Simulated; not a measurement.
# The hydrogen interstitial H_i (antibonding, by B) in B (R-3m) at charge +1

Aim: the structure, spin and electronic states of H_i (antibonding, by B) in B (R-3m) with charge +1. The model is a cell of 96 host atoms with 1 H put in.

Main program and level: unnamed code; plane-wave PAW DFT, PBEsol; relaxation and single points of a defect supercell at fixed charge in a uniform background.

### Step 1. Set-up

The cell holds 97 atoms: 96 B and 1 H. Its edges and angles: a = 10.057 Å, b = 10.057 Å, c = 10.057 Å, α = 58.0°, β = 58.0°, γ = 58.0°. It derives from B (space group R-3m). Nearest the centre at fractional (0.515, 0.515, 0.475): H97 at 0.00 Å, B80 at 1.47 Å, B74 at 1.59 Å, B58 at 1.60 Å, B35 at 1.60 Å, B52 at 1.60 Å, B29 at 1.60 Å, B61 at 1.79 Å. The cell carries charge +1.

Screening for the image-charge correction: ε∞ = (10.40, 10.40, 7.74), ε0 = (10.57, 10.57, 7.78), computed on the host (DFPT, PBEsol).

The cell's shortest repeat is 9.8 Å.

### Step 2. Relaxing the atoms, PBEsol

Random displacements of about 0.08 Å break the site symmetry at the start, so that the relaxation can reach a distorted minimum if there is one. Forces are taken at the zone centre alone. The cell holds 1 electron fewer than the neutral one, with a uniform background that keeps it neutral on the whole.

Input file qp1.relax/input.yaml:

```yaml
crystal:
  lattice:
    - [2.43825082, 1.40772477, 4.16655833]
    - [-2.43825082, 1.40772477, 4.16655833]
    - [0.0, -2.81544954, 4.16655833]
  atoms:
    - { symbol: B, position: [0.01061443, 0.65382878, 0.01061443] }
    - { symbol: B, position: [0.01061443, 0.01061443, 0.65382878] }
    - { symbol: B, position: [0.65382878, 0.01061443, 0.01061443] }
    - { symbol: B, position: [0.34617122, 0.98938557, 0.98938557] }
    - { symbol: B, position: [0.98938557, 0.34617122, 0.98938557] }
    - { symbol: B, position: [0.98938557, 0.98938557, 0.34617122] }
    - { symbol: B, position: [0.22158663, 0.62980954, 0.22158663] }
    - { symbol: B, position: [0.22158663, 0.22158663, 0.62980954] }
    - { symbol: B, position: [0.62980954, 0.22158663, 0.22158663] }
    - { symbol: B, position: [0.37019046, 0.77841337, 0.77841337] }
    - { symbol: B, position: [0.77841337, 0.37019046, 0.77841337] }
    - { symbol: B, position: [0.77841337, 0.77841337, 0.37019046] }
  supercell: [2, 2, 2]
  defects:
    - { interstitial: { symbol: H, position: [0.514548, 0.514548, 0.475133] } }
total_charge: 1
basis:
  ecutwfc: 420
  xc_grid: 2
hamiltonian:
  xc: pbesol
kpoints:
  mp_grid: { grid: [1, 1, 1] }
scf:
  occupations: { method: fixed }
  max_iter: 60
output:
  forces: true
  charged_corrections: { epsilon: [10.4, 10.4, 7.74], static_epsilon: [10.57, 10.57, 7.78] }
relax:
  f_tol: 0.02
  max_steps: 80
  random_displacement: { amplitude: 0.08, seed: 9532 }
checkpoint:
  write: "../qp1.relax.run"
  compress: false
  write_wavefunctions: true
  write_every: 100000
```

Started as:

```console
$ dft run input.yaml --threads 2 --pin off --max-ram 3768MiB --backend cpu --events-out ev --progress --plain --runs-dir out
```

Numbers of over 12 decimals in the logs are rounded to 6 here.

Log:

```text
[... repeated set-up lines and file paths are left out, and long positions are rounded to six places ...]
Engine: dft, aarch64-unknown-linux-gnu
Pseudopotentials: kind: paw
Pseudopotential: B, paw, valence charge 3, recommended cutoff 420 eV (normal), B.paw
Pseudopotential: H, paw, valence charge 1, recommended cutoff 420 eV (normal), H.paw
Functional definition: PBEsol
  exchange = pbesol_x
  correlation = pbesol_c
Crystal: 97 atoms, lattice volume = 686.459 Å³
Basis set: ecut = 420 eV, 13449 PW (Γ), exchange–correlation on 144×144×144 points (8 copies of the dense FFT grid, shifted against one another)
Bands: 241, of which v1, the nominal top of the filled ones, is band 144 counted from 1 (143 counted from 0)
Symmetry: 1 space group operations
k-points: 1
Non-local potential: B, projectors of the file, l = 0: 2, l = 1: 2, l = 2: 1
Non-local potential: H, projectors of the file, l = 0: 2, l = 1: 1
PAW form: soft (Blöchl's): semilocal exchange-correlation on the pseudo side does not see the compensation charge
PAW frozen core: B, regenerated for the run's functional, and the local potential with it (the file was generated under x = pbe(κ = 0.804, μ = 0.219515), c = pbe(β = 0.066725))
PAW one-centre angular grid: B, 110 points (default); XC on 64 Gauss nodes
PAW one-centre angular grid: H, 110 points (default); XC on 64 Gauss nodes
Initial density: superposition of atomic densities (neutral atoms scaled as one to the charged cell's electrons: chi_scale 0, normalization atom), corrected by the library's trained network
Initial wavefunctions: pseudopotential atomic-orbital guess
Functional: x = pbesol(κ = 0.804, μ = 0.123457), c = pbesol(β = 0.046)
SCF iter   1: F=—  HF=-17827.777423 eV  |F-HF|=—  |Δ(HF+E_count)|=         —  Δρ=5.20e-1  dr2=7.21e3  ethr=1.77e-3  ⟨swp⟩=14.0  Hψ=1866  notcnv=0  defer=94
preconditioner: auto → Resta (q_TF=auto, 2.361 Å⁻¹)  ε∞=4.1  [insulator: Δε(μ)=0.276 eV  Ē_g=13.716 eV  n_scr=168 (ndim 8)  ℏωp=24.1 eV  f_vac=0.074  ε∞_Penn≈4.1  vacuum switching on, ρ_ref=1.4e-2 e/Å³]
SCF iter   2: F=—  HF=-14782.677499 eV  |F-HF|=—  |Δ(HF+E_count)|=    3.05e3  Δρ=2.36e-1  dr2=4.04e2  ethr=1.77e-3  ⟨swp⟩=12.0  Hψ=2031  notcnv=0  defer=94
SCF iter   3: F=—  HF=-14682.293559 eV  |F-HF|=—  |Δ(HF+E_count)|=    1.00e2  Δρ=1.16e-1  dr2=4.38e1  ethr=1.77e-3  ⟨swp⟩=10.0  Hψ=582  notcnv=0  defer=95
SCF iter   4: F=—  HF=-14669.058015 eV  |F-HF|=—  |Δ(HF+E_count)|=    1.32e1  Δρ=3.34e-2  dr2=5.11e0  ethr=1.77e-3  ⟨swp⟩=8.0  Hψ=605  notcnv=0  defer=94
SCF iter   5: F=—  HF=-14668.877457 eV  |F-HF|=—  |Δ(HF+E_count)|=   1.81e-1  Δρ=1.25e-2  dr2=6.66e-1  ethr=1.77e-3  ⟨swp⟩=5.0  Hψ=406  notcnv=0  defer=94
SCF iter   6: F=—  HF=-14668.884303 eV  |F-HF|=—  |Δ(HF+E_count)|=   6.85e-3  Δρ=2.45e-3  dr2=4.57e-2  ethr=2.31e-4  ⟨swp⟩=5.0  Hψ=299  notcnv=0  defer=95
SCF iter   7: F=—  HF=-14668.884168 eV  |F-HF|=—  |Δ(HF+E_count)|=   1.35e-4  Δρ=6.37e-4  dr2=9.58e-3  ethr=1.59e-5  ⟨swp⟩=6.0  Hψ=300  notcnv=0  defer=95
SCF iter   8: F=—  HF=-14668.882946 eV  |F-HF|=—  |Δ(HF+E_count)|=   1.22e-3  Δρ=1.47e-4  dr2=4.00e-4  ethr=3.33e-6  ⟨swp⟩=5.0  Hψ=393  notcnv=0  defer=95
SCF iter   9: F=—  HF=-14668.882926 eV  |F-HF|=—  |Δ(HF+E_count)|=   2.00e-5  Δρ=6.03e-5  dr2=5.98e-5  ethr=1.39e-7  ⟨swp⟩=3.0  Hψ=249  notcnv=0  defer=95
SCF iter  10: F=-14668.882917 eV  HF=-14668.882919 eV  |F-HF|=1.41e-6  |Δ(HF+E_count)|=   7.64e-6  Δρ=1.59e-5  dr2=3.20e-6  ethr=3.47e-9  ⟨swp⟩=7.0  Hψ=768  notcnv=0
SCF 1 converged in 10 iterations: F = -14668.882917 eV  dr2 = 3.20e-6
  greatest PAW one-centre occupation: 0.567 electrons in one spin orbital (limit 2), on the B atom at site 14 (counted from 0), in its partial waves of l = 0
relax step   1: F+E_penalty+E_count = -14668.88291712 eV  Δ(F+E_penalty+E_count) = +0.000e0 eV  max|allowed force component| = 3.673e0 eV/Å  Δτ_max = 0.0000 Å  (10 SCF iters, dr2 threshold 1.00e-5 eV, accepted)
[... the SCF cycles and remarks between the steps are left out from here to the last step ...]
relax step   2: F+E_penalty+E_count = -14673.46489013 eV  Δ(F+E_penalty+E_count) = -4.582e0 eV  max|allowed force component| = 2.015e0 eV/Å  Δτ_max = 0.0703 Å  (5 SCF iters, dr2 threshold 1.00e-4 eV, accepted)
relax step   3: F+E_penalty+E_count = -14675.66048386 eV  Δ(F+E_penalty+E_count) = -2.196e0 eV  max|allowed force component| = 6.523e-1 eV/Å  Δτ_max = 0.2000 Å  (5 SCF iters, dr2 threshold 1.00e-4 eV, accepted)
relax step   4: F+E_penalty+E_count = -14675.77910002 eV  Δ(F+E_penalty+E_count) = -1.186e-1 eV  max|allowed force component| = 5.839e-1 eV/Å  Δτ_max = 0.0883 Å  (4 SCF iters, dr2 threshold 4.46e-5 eV, accepted)
relax step   5: F+E_penalty+E_count = -14675.90036091 eV  Δ(F+E_penalty+E_count) = -1.213e-1 eV  max|allowed force component| = 4.257e-1 eV/Å  Δτ_max = 0.1937 Å  (5 SCF iters, dr2 threshold 3.57e-5 eV, accepted)
relax step   6: F+E_penalty+E_count = -14675.93570551 eV  Δ(F+E_penalty+E_count) = -3.534e-2 eV  max|allowed force component| = 2.580e-1 eV/Å  Δτ_max = 0.0816 Å  (4 SCF iters, dr2 threshold 9.63e-5 eV, accepted)
relax step   7: F+E_penalty+E_count = -14675.95032221 eV  Δ(F+E_penalty+E_count) = -1.462e-2 eV  max|allowed force component| = 3.410e-2 eV/Å  Δτ_max = 0.0314 Å  (4 SCF iters, dr2 threshold 2.45e-5 eV, accepted)
SCF iter   1: F=—  HF=-14675.952498 eV  |F-HF|=—  |Δ(HF+E_count)|=         —  Δρ=6.46e-4  dr2=2.44e-3  ethr=2.12e-5  ⟨swp⟩=4.0  Hψ=450  notcnv=0  defer=94
SCF iter   2: F=—  HF=-14675.951925 eV  |F-HF|=—  |Δ(HF+E_count)|=   5.73e-4  Δρ=3.14e-4  dr2=4.45e-4  ethr=8.46e-7  ⟨swp⟩=2.0  Hψ=250  notcnv=0  defer=94
SCF iter   3: F=—  HF=-14675.951765 eV  |F-HF|=—  |Δ(HF+E_count)|=   1.59e-4  Δρ=4.96e-5  dr2=1.22e-5  ethr=1.54e-7  ⟨swp⟩=2.0  Hψ=283  notcnv=0  defer=90
SCF iter   4: F=—  HF=-14675.952126 eV  |F-HF|=—  |Δ(HF+E_count)|=   3.61e-4  Δρ=7.79e-6  dr2=9.04e-7  ethr=4.23e-9  ⟨swp⟩=2.0  Hψ=285  notcnv=0  defer=90
SCF iter   5: F=-14675.952126 eV  HF=-14675.952126 eV  |F-HF|=2.46e-9  |Δ(HF+E_count)|=   8.75e-8  Δρ=2.71e-6  dr2=3.90e-8  ethr=3.47e-11  ⟨swp⟩=4.0  Hψ=676  notcnv=0
SCF 8 converged in 5 iterations: F = -14675.952126 eV  dr2 = 3.90e-8
relax step   8: F+E_penalty+E_count = -14675.95212592 eV  Δ(F+E_penalty+E_count) = -1.804e-3 eV  max|allowed force component| = 1.005e-2 eV/Å  Δτ_max = 0.0083 Å  (5 SCF iters, accepted)
NSCF: frozen V_eff on 1 k-points
the band table was solved once a step of the walk had ended and its energy, with any forces and stress, was formed, with the checks that follow a solve (1241 applications of the Hamiltonian). They found nothing against the state; [...]
SCF converged after 5 iterations
Free energy (F): -14675.952126 eV
Harris-Foulkes:  -14675.952126 eV  (|F-HF|=2.46e-9)
Internal energy: -14675.952126 eV  (E = F + TS)
E sigma→0 (E₀):  -14675.952126 eV
Fermi energy:    9.255220 eV
--- Per-component energies (eV) ---
  E_band       = 763.480785
  E_kinetic    = 4811.294341
  E_local      = -2952.460576  (includes V_loc(G=0)·N_el)
  E_nonlocal   = 1088.469806
  E_hartree    = 890.206354
  E_xc         = -3105.904544
  E_vxc        = -3702.905734  (∫ρ·V_xc dr)
  E_paw        = -7247.370952  (= ΣΔE_a)
  E_vpaw       = -261.328596  (= ΣTr[D̂ρ^β])
  E_aug_tail   = -0.001502  (compensation charges beyond the density's cutoff)
  E_ewald      = -8161.597303
  E_core_change = 1.412250  (= ΣΔE_core)
  E_smearing   = -0.000000  (= −TS)
  E_closure    = 0.000000  (closes the sum)
  E_deformation_potential = 19.043543  (in the stress; not in F)
  Σ components = -14675.952126   (vs F -14675.952126, Δ=0.00e0)
--- Forces (eV/Å), atoms counted from 1 ---
  atom   1  B      0.00124644    -0.00153427    -0.00243175
  atom   2  B     -0.00122048     0.00031775    -0.00010901
  [... 15 atoms left out ...]
  atom  18  B     -0.00413085    -0.00267735    -0.00071850
  [... 10 atoms left out ...]
  atom  29  B      0.00792577     0.01004869    -0.00874160
  [... 5 atoms left out ...]
  atom  35  B      0.00055995     0.00372276     0.00602235
  [... 3 atoms left out ...]
  atom  39  B      0.00053142    -0.00013290    -0.00147430
  [... 12 atoms left out ...]
  atom  52  B     -0.00138385    -0.00210119    -0.00367359
  [... 5 atoms left out ...]
  atom  58  B     -0.00001750    -0.00105154    -0.00528636
  [... 2 atoms left out ...]
  atom  61  B     -0.00321535    -0.00872709     0.00043597
  [... 12 atoms left out ...]
  atom  74  B      0.00113752     0.00214529     0.00222870
  [... 5 atoms left out ...]
  atom  80  B     -0.00751067    -0.00236772     0.00065247
  [... 16 atoms left out ...]
  atom  97  H      0.00046977     0.00083350     0.00114333
  max |Σ_I F_I| component: 1.18e-5 eV/Å
--- Charged-cell corrections in eV (Makov–Payne, q = +1.000 e, ε = [10.570, 10.570, 7.780]) ---
  F (periodic)     = -14675.952126  (uncorrected; the corrections below are reported, never added to it)
  E_corr1          = +0.245319  (monopole, q²α_M/2ε̄L, of the cell on which ε is isotropic)
  F Makov-Payne    = -14675.706807  (F + E_corr1; no measured alignment; for a localised charge, not one spread in a band: unchecked)
  no potential alignment in this run, which stands beside a crystal: run the host's input off dft write-host-input, and read the two finished runs by dft place-levels (neither reads a slab, a wire or a sheet, whose cell leaves a vacuum)
--- Band table (eV) ---
  k-point 0: bands = ["-8.3537", "-6.9078", "-6.4421", "-6.1773", [... 233 left out ...] "18.7240", "18.7249", "18.8699", "18.8831"]
--- Relaxed structure (8 steps of the walk, 8 accepted, 0 SCFs on fresh bases) ---
  F+E_penalty+E_count = -14675.95212592 eV   max|allowed force component| = 1.005e-2 eV/Å
  atoms:
    - { symbol: B, position: [0.004884, 0.325993, 0.005642] }
    - { symbol: B, position: [0.004899, 0.005680, 0.325918] }
    [... 15 atoms left out ...]
    - { symbol: B, position: [0.487162, 0.487907, 0.684085] }
    [... 10 atoms left out ...]
    - { symbol: B, position: [0.486973, 0.684146, 0.488080] }
    [... 5 atoms left out ...]
    - { symbol: B, position: [0.385505, 0.687094, 0.386406] }
    [... 3 atoms left out ...]
    - { symbol: B, position: [0.324608, 0.505677, 0.505697] }
    [... 12 atoms left out ...]
    - { symbol: B, position: [0.683304, 0.487997, 0.487915] }
    [... 5 atoms left out ...]
    - { symbol: B, position: [0.686326, 0.386435, 0.386342] }
    [... 2 atoms left out ...]
    - { symbol: B, position: [0.504971, 0.325417, 0.505626] }
    [... 12 atoms left out ...]
    - { symbol: B, position: [0.504891, 0.505723, 0.325389] }
    [... 5 atoms left out ...]
    - { symbol: B, position: [0.611652, 0.612483, 0.307541] }
    [... 16 atoms left out ...]
    - { symbol: H, position: [0.523851, 0.524709, 0.524615] }
```

Run time: 69 s. Hardware: 2 threads of Arm Neoverse V1, shared host; peak memory 0.86 GiB.

Relaxation path:

```
step  energy less that of the first step (eV)  largest force component (eV/Å)
   1                                   0.0000                          3.6727
   2                                  -4.5820                          2.0147
   3                                  -6.7776                          0.6523
   4                                  -6.8962                          0.5839
   5                                  -7.0174                          0.4257
   6                                  -7.0528                          0.2580
   7                                  -7.0674                          0.0341
   8                                  -7.0692                          0.0100
```

The atoms that moved most (Å, from the sites as typed, ahead of the random displacement, the mean shift of all atoms taken out):

```
atom      dx      dy      dz  length
 H97   0.000  -0.219   0.584   0.624
 B29  -0.088   0.051  -0.018   0.103
 B52   0.087   0.052  -0.018   0.103
 B18   0.000  -0.098  -0.018   0.100
 B80   0.000   0.053  -0.031   0.061
 B45  -0.044  -0.024  -0.031   0.059
 B67   0.044  -0.023  -0.030   0.059
 B35  -0.024   0.015  -0.028   0.040
```

The largest force component ends at 0.0100 eV/Å, within the tolerance of 0.02 eV/Å. The energy fell by 7.07 eV, counted from the randomly displaced start.

Neighbours of H97 at the end:

```
atom  distance (Å)
 B29         1.317
 B18         1.317
 B52         1.317
 B80         1.751
 B67         1.752
 B45         1.752
 B35         1.942
 B58         1.942
 B24         1.943
```

Among the atoms that came to bonding distance: B18–H97 1.32 Å (from 1.80).

### Step 3. Single point on the relaxed structure

The relaxed structure is kept and the sampling changed to a 2×2×2 shifted mesh. This run also reports how far each state near the gap is spread.

The sampling is now a 2×2×2 shifted mesh.

Input file qp1.point/input.yaml:

```yaml
crystal:
  checkpoint: "../qp1.relax.run"
  host: checkpoint
total_charge: 1
basis:
  ecutwfc: 420
  xc_grid: 2
hamiltonian:
  xc: pbesol
kpoints:
  mp_grid: { grid: [2, 2, 2], shift: [0.5, 0.5, 0.5] }
scf:
  occupations: { method: fermi_dirac, width: 0.01 }
  max_iter: 60
output:
  forces: true
  eigenvalues: true
  charged_corrections:
    epsilon: [10.4, 10.4, 7.74]
    static_epsilon: [10.57, 10.57, 7.78]
    defect_position: [0.514548, 0.514548, 0.475133]
  eigenstates: { localisation: true }
  populations: true
  band_densities: [{ bands: [v1, v1] }, { bands: [c1, c1] }]
  write_density: true
  write_potential: true
  volumetric_format: npy
checkpoint:
  read: "../qp1.relax.run"
  write: "../qp1.point.run"
  compress: false
  write_wavefunctions: false
  write_every: 100000
```

Log:

```text
Error: inconsistent input (output.charged_corrections.static_epsilon): in a host of one element the moves of its sublattices along the charge's field cancel in the sum by which one of two constants is taken: a run that moves no atom types one constant, with [...]
```

Elapsed: 0.13 s, on 2 threads; peak memory 0.1 GiB.

The program refused the input before any cycle.

The program's message: “Error: inconsistent input (output.charged_corrections.static_epsilon): in a host of one element the moves of its sublattices along the charge's field cancel in the sum by which one of two constants is …”

### Step 4. Outcome

- charge: +1
- total moment: none, the run has no spin polarisation
- energy gained in the first finished relaxation of this state as set up: 7.07 eV, from the start as set up
- largest displacement from the places given at the start: 0.62 Å
- neighbours of H97: B 1.32, B 1.32, B 1.32, B 1.75, B 1.75, B 1.75 Å

**Reading.** At charge +1 the cell relaxes by 7.07 eV from its start (a figure that depends in part on that start) in its first finished relaxation; after the last one (PBEsol) atoms stand up to 0.62 Å from the places given at the start. The energy fell by 7.069 eV from the randomly displaced start; against the sites as typed, H97 ends farthest off, by 0.62 Å, once the mean shift is taken out. H97 ends 0.62 Å from where it was put, so the defect's name tells the start alone. The character of the states at the filling edge was not obtained, because no run with that analysis finished for this charge. What this leaves open: sampling at the zone centre alone can move energies of charged and open-shell states by tenths of an eV or more in cells of this size; PBEsol makes the gap too small and tends to spread out bound carriers.

[Logs are printed without paths, hosts, clocks, repeated set-up lines and the standing remarks that a program may print on its own settings, such as how far it seeks lower states.]

[Hosts, paths, dates, database ids (printed as entryN), source tags and the programs' standing remarks are cut or masked in the printed files.]

[A defect's name tells the site on which it was built; relaxed atoms can leave that site.]

[For some hosts the program warned that the k-mesh of the response run may be too coarse for force constants and the static dielectric constant; such warnings are not shown here.]
